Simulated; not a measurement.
**What goes wrong in a band-gap calculation: HgS (P3_221)**

A sound PBE run on HgS (P3_221) is set beside faulty ones.

Program: an electronic-structure code. Level of theory: DFT, PBE, plane waves, PAW. Results are calculated unless marked as measured.

## Step 1: The structure

It takes space group P3_221 (No. 154, trigonal). Conventional cell: a = 4.431 Å, b = 4.431 Å, c = 9.746 Å, α = 90.00°, β = 90.00°, γ = 120.00°. Nearest to Hg lie 2 S at 2.39 Å. S has 2 Hg at 2.39 Å nearest. Farther neighbours and most contacts between anions are not listed.

Structure file:

```cif
data_structure
_symmetry_space_group_name_H-M 'P3_221'
_symmetry_Int_Tables_number 154
_cell_length_a 4.4307
_cell_length_b 4.4307
_cell_length_c 9.7456
_cell_angle_alpha 90.000
_cell_angle_beta 90.000
_cell_angle_gamma 120.000
_cell_volume 165.69
loop_
_atom_site_label
_atom_site_type_symbol
_atom_site_symmetry_multiplicity
_atom_site_Wyckoff_symbol
_atom_site_fract_x
_atom_site_fract_y
_atom_site_fract_z
_atom_site_occupancy
Hg1 Hg 3 a 0.24155 0.00000 0.66667 1
S1 S 3 b 0.54349 0.00000 0.16667 1
```

The cell and positions are those that the Materials Project relaxed with its own functionals (PBE, PBE+U or r2SCAN), kept fixed. Spin-orbit coupling is left out unless a step names it. The default PAW set here is soft_2. Its files were made with PBE.

## Step 2: The sound run: PBE bands

The cheap functional maps the bands first; the places of the edges decide which points the dearer methods must see.

File input.yaml:

```yaml
crystal:
  lattice:
    - [4.4307081365, 0.0, 0.0]
    - [-2.2153540683, 3.837105803, 0.0]
    - [0.0, 0.0, 9.745591]
  atoms:
    - { symbol: Hg, position: [0.24155, 0.0, 0.66666667] }
    - { symbol: Hg, position: [0.75845, 0.75845, 0.0] }
    - { symbol: Hg, position: [0.0, 0.24155, 0.33333333] }
    - { symbol: S, position: [0.543488, 0.0, 0.16666667] }
    - { symbol: S, position: [0.456512, 0.456512, 0.5] }
    - { symbol: S, position: [0.0, 0.543488, 0.83333333] }
kpoints:
  mp_grid: { grid: [6, 6, 2] }
  band_path:
    path:
      - [[0.0, 0.0, 0.0], [0.5, 0.0, 0.0], [0.33333333, 0.33333333, 0.0], [0.0, 0.0, 0.0], [0.0, 0.0, 0.5], [0.5, 0.0, 0.5], [0.33333333, 0.33333333, 0.5], [0.0, 0.0, 0.5]]
      - [[0.5, 0.0, 0.5], [0.5, 0.0, 0.0]]
      - [[0.33333333, 0.33333333, 0.5], [0.33333333, 0.33333333, 0.0]]
    npoints: 10
hamiltonian:
  xc: pbe
scf:
  occupations: { method: fermi_dirac, width: 0.02 }
  n_extra_bands: 6
output:
  eigenvalues: true
  write_density: true
  write_potential: true
  elf: true
  volumetric_format: npy
```

Run with:

```console
$ dft run input.yaml --threads 3 --pin off --max-ram 64512MiB --backend cuda --events-out ev --progress --plain --runs-dir out --devices 1 --max-vram 24GiB  # rebuilt from the run's record
```

Numbers of over 12 decimals in the logs are rounded to 6 here.

Output:

```text
scf.n_extra_bands = 6 over 39 filled bands (N_el = 78.0): the run solves 45 bands
GPUs: using 1 of 1 available (devices: 1).
Engine: dft, x86_64-unknown-linux-gnu
Pseudopotentials: kind: paw
Pseudopotential: Hg, paw, valence charge 20, recommended cutoff 420 eV (normal), Hg.paw
Pseudopotential: S, paw, valence charge 6, recommended cutoff 420 eV (normal), S.paw
Functional definition: PBE
  parameter kappa = 0.804
  parameter beta = 0.066725
  exchange = pbe_x(kappa = kappa, mu = beta*pi^2/3)
  correlation = pbe_c(beta = beta)
device memory: the entry about to start is reckoned to put 3.4 GiB on a device that reports 73.5 GiB free (of which the cap on the GPU budget leaves the run 24.0 GiB)
GPU FFT provider: cuFFT
GPU libraries: cuBLAS 13.8.2, cuFFT 12.4.0, cuSOLVER 12.3.4
Crystal: 6 atoms, lattice volume = 165.686 Å³
Basis set: ecut = 420 eV, 3267 PW (Γ)
Bands: 45, of which v1, the nominal top of the filled ones, is band 39 counted from 1 (38 counted from 0)
Symmetry: 6 space group operations
Space group: P3221 (ITA 154), of the structure as read, at distance tolerance 5.5e-5 Å
k-points: 14 of 72 (time reversal used)
Non-local potential: Hg, projectors of the file, l = 0: 3, l = 1: 2, l = 2: 2, l = 3: 1
Non-local potential: S, projectors of the file, l = 0: 2, l = 1: 2, l = 2: 2
PAW form: soft (Blöchl's): semilocal exchange-correlation on the pseudo side does not see the compensation charge
PAW one-centre angular grid: Hg, 590 points (default); XC on 64 Gauss nodes
PAW one-centre angular grid: S, 110 points (default); XC on 64 Gauss nodes
Initial density: superposition of atomic densities (neutral atoms: chi_scale 0, normalization atom), corrected by the library's trained network
Initial wavefunctions: pseudopotential atomic-orbital guess
GPU buffer pool allocated for 64800 grid points (all kernels)
GPU transforms: local potential and band sums: pruned to the plane-wave sphere, on 30×30×72
Functional: x = pbe(κ = 0.804, μ = 0.219515), c = pbe(β = 0.066725)
SCF iter   1: F=—  HF=-44147.459222 eV  |F-HF|=—  |Δ(HF+E_count)|=         —  Δρ=1.26e-3  dr2=2.20e-3  ethr=1.77e-3  ⟨swp⟩=7.3  Hψ=2577  notcnv=0
preconditioner: auto → Resta (q_TF=auto, 2.406 Å⁻¹)  ε∞=6.2  [insulator: Δε(μ)=1.702 eV  Ē_g=9.301 eV  σ=0.020 eV  W_gap=1.00  n_scr=36 (ndim 8)  ℏωp=21.2 eV  f_vac=0.078  D(μ)=0.00/eV (n_scr^D=0)  ε∞_Penn≈6.2]
SCF iter   2: F=—  HF=-44147.460185 eV  |F-HF|=—  |Δ(HF+E_count)|=   9.63e-4  Δρ=6.64e-4  dr2=3.81e-4  ethr=2.82e-6  ⟨swp⟩=2.0  Hψ=1165  notcnv=0  defer=16
SCF iter   3: F=—  HF=-44147.461208 eV  |F-HF|=—  |Δ(HF+E_count)|=   1.02e-3  Δρ=1.91e-4  dr2=5.16e-5  ethr=4.89e-7  ⟨swp⟩=2.3  Hψ=900  notcnv=0  defer=16
SCF iter   4: F=—  HF=-44147.461765 eV  |F-HF|=—  |Δ(HF+E_count)|=   5.57e-4  Δρ=4.24e-5  dr2=3.12e-6  ethr=6.61e-8  ⟨swp⟩=2.0  Hψ=974  notcnv=0  defer=16
SCF iter   5: F=—  HF=-44147.461770 eV  |F-HF|=—  |Δ(HF+E_count)|=   4.42e-6  Δρ=1.41e-5  dr2=4.03e-7  ethr=3.99e-9  ⟨swp⟩=2.0  Hψ=985  notcnv=0  defer=16
SCF iter   6: F=-44147.461770 eV  HF=-44147.461770 eV  |F-HF|=2.56e-8  |Δ(HF+E_count)|=   3.85e-7  Δρ=3.83e-6  dr2=3.14e-8  ethr=1.28e-10  ⟨swp⟩=7.1  Hψ=1876  notcnv=0
SCF 1 converged in 6 iterations: F = -44147.461770 eV  dr2 = 3.14e-8
[...]
device memory: the entry about to start is reckoned to put 7.2 GiB on a device that reports 73.4 GiB free (of which the cap on the GPU budget leaves the run 24.0 GiB)
NSCF: frozen V_eff on 93 k-points, pencils in batches of 32, up to order 200
SCF converged after 6 iterations
Free energy (F): -44147.461770 eV
Harris-Foulkes:  -44147.461770 eV  (|F-HF|=2.56e-8)
Internal energy: -44147.461770 eV  (E = F + TS)
E sigma→0 (E₀):  -44147.461770 eV
Fermi energy:    7.346603 eV
--- Per-component energies (eV) ---
  E_band       = -1584.707767
  E_kinetic    = 2124.778520
  E_local      = -10643.180539  (includes V_loc(G=0)·N_el)
  E_nonlocal   = 303.189149
  E_hartree    = 4506.395079
  E_xc         = -949.233842
  E_vxc        = -1044.425660  (∫ρ·V_xc dr)
  E_paw        = -31633.430419  (= ΣΔE_a)
  E_vpaw       = -1337.863198  (= ΣTr[D̂ρ^β])
  E_aug_tail   = 0.002785  (compensation charges beyond the density's cutoff)
  E_ewald      = -7855.982503
  E_smearing   = -0.000000  (= −TS)
  E_closure    = -0.000000  (closes the sum)
  Σ components = -44147.461770   (vs F -44147.461770, Δ=0.00e0)
--- Band table (eV; the first three rows and the last of 14) ---
  k-point 0: bands = [... 35 lower, 5.2782, 6.3829, 6.4735, 6.4735, 8.1823, 9.9375, 9.9375, 11.1694, ... 2 higher]
  k-point 1: bands = [... 35 lower, 5.3499, 6.4197, 6.4852, 6.4852, 8.9604, 8.9604, 9.7233, 11.0331, ... 2 higher]
  k-point 2: bands = [... 35 lower, 5.4353, 5.9977, 6.2245, 6.4198, 8.5454, 10.0499, 10.2839, 10.7930, ... 2 higher]
  k-point 13: bands = [... 35 lower, 4.7753, 5.1984, 5.1984, 5.9864, 9.5588, 9.9224, 9.9224, 11.3951, ... 2 higher]
```

Run time: 5.4 s. Hardware: 1 × NVIDIA H100 80GB HBM3 (shared by 3 runs) with 3 threads of AMD EPYC 7R13 (Zen 3), shared host; peak memory 1 GiB.

The column dr2 measures how far the density is from self-consistency, as an energy; F and HF (Harris–Foulkes) agree once it is small.

This step gave:

| Quantity | Value |
| --- | --- |
| filled bands | 39 |
| gap | 1.681 eV |
| valence top at | k = (0.000, 0.000, 0.300) |
| conduction bottom at | Γ |
| least direct gap | 1.709 eV |

The gap is indirect, with the least direct gap 0.03 eV higher.

## Step 3: Faulty input 1

input.yaml, the sections that differ from step 2:

```yaml
kpoints:
  mp_grid: { grid: [3, 3, 3] }
# crystal, hamiltonian, scf, output: as in step 2
```

Output:

```text
[...]
GPUs: using 1 of 1 available (devices: 1).
[...]
GPU FFT provider: cuFFT
GPU libraries: cuBLAS 13.8.2, cuFFT 12.4.0, cuSOLVER 12.3.4
Crystal: 6 atoms, lattice volume = 165.686 Å³
Basis set: ecut = 420 eV, 3267 PW (Γ)
Bands: 45, of which v1, the nominal top of the filled ones, is band 39 counted from 1 (38 counted from 0)
[... 1 set-up line left out ...]
[...]
k-points: 7 of 27 (time reversal used)
[...]
GPU buffer pool allocated for 64800 grid points (all kernels)
[...]
SCF iter   1: F=—  HF=-44147.407158 eV  |F-HF|=—  |Δ(HF+E_count)|=         —  Δρ=1.49e-3  dr2=4.37e-3  ethr=1.77e-3  ⟨swp⟩=7.1  Hψ=1286  notcnv=0
[...]
SCF iter   6: F=-44147.409018 eV  HF=-44147.409018 eV  |F-HF|=4.67e-8  |Δ(HF+E_count)|=   4.14e-7  Δρ=4.19e-6  dr2=3.93e-8  ethr=1.28e-10  ⟨swp⟩=7.1  Hψ=938  notcnv=0
SCF 1 converged in 6 iterations: F = -44147.409018 eV  dr2 = 3.93e-8
[...]
SCF converged after 6 iterations
Free energy (F): -44147.409018 eV
[...]
Internal energy: -44147.409018 eV  (E = F + TS)
E sigma→0 (E₀):  -44147.409018 eV
Fermi energy:    7.362159 eV
[...]
--- Band table (eV; the first three rows and the last of 7) ---
  k-point 0: bands = [... 35 lower, 5.2883, 6.3986, 6.4875, 6.4875, 8.1896, 9.9442, 9.9442, 11.1740, ... 2 higher]
  k-point 1: bands = [... 35 lower, 5.3433, 6.4420, 6.4620, 6.5147, 8.5749, 9.3877, 9.7864, 11.0257, ... 2 higher]
  k-point 2: bands = [... 35 lower, 5.0778, 5.6534, 6.0477, 6.2448, 9.1454, 9.5421, 10.1123, 10.2869, ... 2 higher]
  k-point 6: bands = [... 35 lower, 4.7013, 5.3506, 5.3864, 6.0318, 9.5097, 9.7324, 9.8756, 11.4877, ... 2 higher]
```

Run time: 2.8 s. Hardware: 1 × NVIDIA H100 80GB HBM3 (shared by 3 runs) with 3 threads; peak memory 0.95 GiB; 2.6 s of CPU time.

It printed:

- Fermi energy: 7.362 eV
- gap: 1.675 eV
- least direct gap: 1.702 eV

Q: What is the fault?

The run ended normally, though the input holds a fault or crude settings.

The fault: gap read off a coarse mesh, no band path. The gap is then the least over a few points, which may miss the edges; the density is rough too. The gap by band count reads 1.67 eV against 1.68 eV.

## Step 4: Faulty input 2

input.yaml, the sections that differ from step 3:

```yaml
kpoints:
  mp_grid: { grid: [6, 6, 2] }
  band_path:
    path:
      - [0.0, 0.0, 0.0]
      - [0.5, 0.0, 0.0]
      - [0.33333333, 0.33333333, 0.0]
      - [0.0, 0.0, 0.5]
      - [0.5, 0.0, 0.5]
      - [0.33333333, 0.33333333, 0.5]
      - [0.0, 0.0, 0.3]
    npoints: 1
scf:
  occupations: { method: fermi_dirac, width: 0.02 }
  n_extra_bands: 6
  max_iter: 60
output:
  eigenvalues: true
basis:
  ecutwfc: 80
# crystal, hamiltonian: as in step 3
```

Output:

```text
Warning: basis.ecutwfc = 80 eV is below the records' recommended 420 eV, and the density's cutoff is lower with it unless basis.ecutrho_ratio is high enough to keep the records' density cutoff: compare with a run at a higher cutoff
Warning: basis.ecutrho_ratio 4 (ecutrho = 320 eV, dense FFT grid 15×15×30): the grid does not resolve the core-correction charge of S (measure 3.23 e/Å^2.5), Hg (0.84); warned from 0.08. The energy and each atom's force then go with where the atoms sit on the grid: [figures from the program's tests cut] If this deck is also warned that a cutoff or its ratio is below what is recommended, mend that before anything belo [...]
[...]
GPUs: using 1 of 1 available (devices: 1).
[...]
GPU FFT provider: cuFFT
GPU libraries: cuBLAS 13.8.2, cuFFT 12.4.0, cuSOLVER 12.3.4
Crystal: 6 atoms, lattice volume = 165.686 Å³
Basis set: ecut = 80 eV, 273 PW (Γ)
Bands: 45, of which v1, the nominal top of the filled ones, is band 39 counted from 1 (38 counted from 0)
[... 1 set-up line left out ...]
[...]
k-points: 14 of 72 (time reversal used)
[...]
GPU buffer pool allocated for 6750 grid points (all kernels)
[...]
SCF iter   1: F=—  HF=-43427.331098 eV  |F-HF|=—  |Δ(HF+E_count)|=         —  Δρ=7.90e-1  dr2=1.18e3  ethr=1.77e-3  ⟨swp⟩=7.8  Hψ=2450  notcnv=0
[...]
SCF iter   9: F=-42727.183887 eV  HF=-42727.183887 eV  |F-HF|=6.55e-10  |Δ(HF+E_count)|=   1.10e-7  Δρ=1.53e-6  dr2=5.43e-9  ethr=1.28e-10  ⟨swp⟩=8.3  Hψ=1702  notcnv=0
SCF 1 converged in 9 iterations: F = -42727.183887 eV  dr2 = 5.43e-9
[...]
NSCF: frozen V_eff on 7 k-points
SCF converged after 9 iterations
Free energy (F): -42727.183887 eV
[...]
Internal energy: -42727.183887 eV  (E = F + TS)
E sigma→0 (E₀):  -42727.183887 eV
Fermi energy:    10.761001 eV
[...]
--- Band table (eV; the first three rows and the last of 14) ---
  k-point 0: bands = [... 35 lower, 8.5474, 10.0539, 10.0539, 10.1936, 11.1505, 12.7074, 12.7074, 14.9468, ... 2 higher]
  k-point 1: bands = [... 35 lower, 8.5504, 9.8907, 10.3577, 10.3577, 11.8696, 11.8696, 13.2212, 13.5972, ... 2 higher]
  k-point 2: bands = [... 35 lower, 8.8600, 9.6692, 9.8341, 10.0892, 11.6306, 12.6720, 12.8586, 14.8955, ... 2 higher]
  k-point 13: bands = [... 35 lower, 8.3301, 8.6078, 8.6078, 9.2631, 12.5053, 12.6275, 12.6275, 15.6937, ... 2 higher]
```

Wall time 2.2 s (1 × NVIDIA H100 80GB HBM3 (shared by 3 runs) with 3 threads); peak memory 0.96 GiB; 3.4 s of CPU time.

It printed:

```
Fermi energy     : 10.76 eV
gap              : 0.7928 eV
least direct gap : 0.9569 eV
```

Question: What is wrong here?

The run ended normally, though the input holds a fault or crude settings.

The fault: cutoff far too low. The basis can't hold the pseudo-orbitals, so levels and energy are far off. The gap by band count reads 0.79 eV against 1.68 eV.

## Step 5: Faulty input 3

input.yaml, the sections that differ from step 4:

```yaml
kpoints:
  mp_grid: { grid: [6, 6, 2] }
scf:
  occupations: { method: fixed }
  n_extra_bands: 6
basis:
  ENCUT: 500
# crystal, hamiltonian, output: as in step 4
```

Output:

```text
Error: YAML parse error: error: line 23 column 3: unknown field `ENCUT`, expected one of ecutwfc, ecutrho_ratio, smooth_cutoff_half_width, xc_grid, low_memory, fft_grid_basis, precision, gaussian, splines
  --> <input>:23:3
   |
21 |   eigenvalues: true
22 | basis:
23 |   ENCUT: 500
   |   ^ unknown field `ENCUT`, expected one of ecutwfc, ecutrho_ratio, smooth_cutoff_half_width, xc_grid, low_memory, fft_grid_basis, precision, gaussian, splines
24 | checkpoint: { write: ck, compress: false, write_wavefunctions: fals…
   |
```

Elapsed: 0.04 s, on 3 threads; peak memory 0.027 GiB.

What is the fault?

The run ended with an error.

The program's message: “Error: YAML parse error: error: line 23 column 3: unknown field `ENCUT`, expected one of ecutwfc, ecutrho_ratio, smooth_cutoff_half_width, xc_grid, low_memory, fft_grid_basis, precision, gaussian, spl …”

The fault: a key or word of another program. The word belongs to another program; here the wavefunction cutoff is basis.ecutwfc, the mesh kpoints.mp_grid and the screened hybrid hse06.

## Step 6: Faulty input 4

input.yaml, the sections that differ from step 5:

```yaml
kpoints:
  mp_grid: { grid: [6, 6, 2] }
  band_path:
    path:
      - [0.0, 0.0, 0.0]
      - [0.5, 0.0, 0.0]
      - [0.33333333, 0.33333333, 0.0]
      - [0.0, 0.0, 0.5]
      - [0.5, 0.0, 0.5]
      - [0.33333333, 0.33333333, 0.5]
      - [0.0, 0.0, 0.3]
    npoints: 1
scf:
  occupations: { method: fermi_dirac, width: 0.05 }
  n_extra_bands: 6
  max_iter: 60
output:
  eigenvalues: true
  write_density: true
  write_potential: true
  elf: true
  volumetric_format: npy
total_charge: -1
# crystal, hamiltonian: as in step 5
# basis: removed
```

Output:

```text
[...]
GPUs: using 1 of 1 available (devices: 1).
[...]
GPU FFT provider: cuFFT
GPU libraries: cuBLAS 13.8.2, cuFFT 12.4.0, cuSOLVER 12.3.4
Crystal: 6 atoms, lattice volume = 165.686 Å³
Basis set: ecut = 420 eV, 3267 PW (Γ)
Bands: 46, of which v1, the nominal top of the filled ones, is band 40 counted from 1 (39 counted from 0)
[... 1 set-up line left out ...]
[...]
k-points: 14 of 72 (time reversal used)
[...]
GPU buffer pool allocated for 64800 grid points (all kernels)
[...]
SCF iter   1: F=—  HF=-44140.239044 eV  |F-HF|=—  |Δ(HF+E_count)|=         —  Δρ=4.89e-2  dr2=5.21e0  ethr=1.77e-3  ⟨swp⟩=7.4  Hψ=2627  notcnv=0
[...]
SCF iter   9: F=-44138.587952 eV  HF=-44138.587952 eV  |F-HF|=1.14e-8  |Δ(HF+E_count)|=   1.19e-6  Δρ=4.60e-6  dr2=4.00e-8  ethr=1.27e-10  ⟨swp⟩=3.0  Hψ=2101  notcnv=0
SCF 1 converged in 9 iterations: F = -44138.587952 eV  dr2 = 4.00e-8
[...]
SCF converged after 9 iterations
Free energy (F): -44138.587952 eV
[...]
Internal energy: -44138.544308 eV  (E = F + TS)
E sigma→0 (E₀):  -44138.566130 eV
Entropy (-TS):   -0.043644 eV (-7.274 meV/atom)
Fermi energy:    9.079651 eV
[...]
--- Band table (eV; the first three rows and the last of 14) ---
  k-point 0: bands = [... 36 lower, 6.3983, 6.4956, 6.4956, 8.1937, 9.8436, 9.8436, 11.1034, 11.1034, ... 2 higher]
  k-point 1: bands = [... 36 lower, 6.4390, 6.5083, 6.5083, 8.9596, 8.9596, 9.5379, 11.0320, 12.1073, ... 2 higher]
  k-point 2: bands = [... 36 lower, 5.9953, 6.2368, 6.4366, 8.5359, 10.0341, 10.2488, 10.6598, 11.1495, ... 2 higher]
  k-point 13: bands = [... 36 lower, 5.1622, 5.1622, 5.9799, 9.5178, 9.9269, 9.9269, 11.2447, 11.2447, ... 2 higher]
```

Run time: 3.9 s. Hardware: 1 × NVIDIA H100 80GB HBM3 (shared by 3 runs) with 3 threads; peak memory 0.95 GiB.

It printed:

| Property | Result |
| --- | --- |
| Fermi energy | 9.080 eV |

What is wrong here?

The run ended normally, though the input holds a fault or crude settings.

The fault: a charged cell. The added or removed charge fills or empties states, and the cell is no longer the neutral crystal; it is another system.

## Step 7: Results

| Quantity | Value |
| --- | --- |
| sound run | gap 1.68 eV |
| gap read off a coarse mesh, no band path | converged, gap 1.67 eV |
| cutoff far too low | converged, gap 0.79 eV |
| a key or word of another program | refused |
| a charged cell | converged |

What this shows: 2 of the 4 faulty inputs ran to the end and printed a gap: a normal exit is no proof of a sound input, and warnings, forces and pressure in the log are worth a look. One did no harm to the gap here: gap read off a coarse mesh, no band path.

[Paths, hosts, dates, memory and timing lines, banners, echoed tables and standing remarks are left out of the program output.]

[Logs are printed without paths, hosts, clocks, repeated set-up lines and the standing remarks that a program may print on its own settings, such as how far it seeks lower states.]

[Runs of the session that timed out or met a known fault of the program may be left out.]

[Cells called generated may have been cut or substituted from an entry of the Crystallography Open Database or the Materials Project.]

[Hosts, paths, dates, database ids (printed as entryN), source tags and the programs' standing remarks are cut or masked in the printed files.]
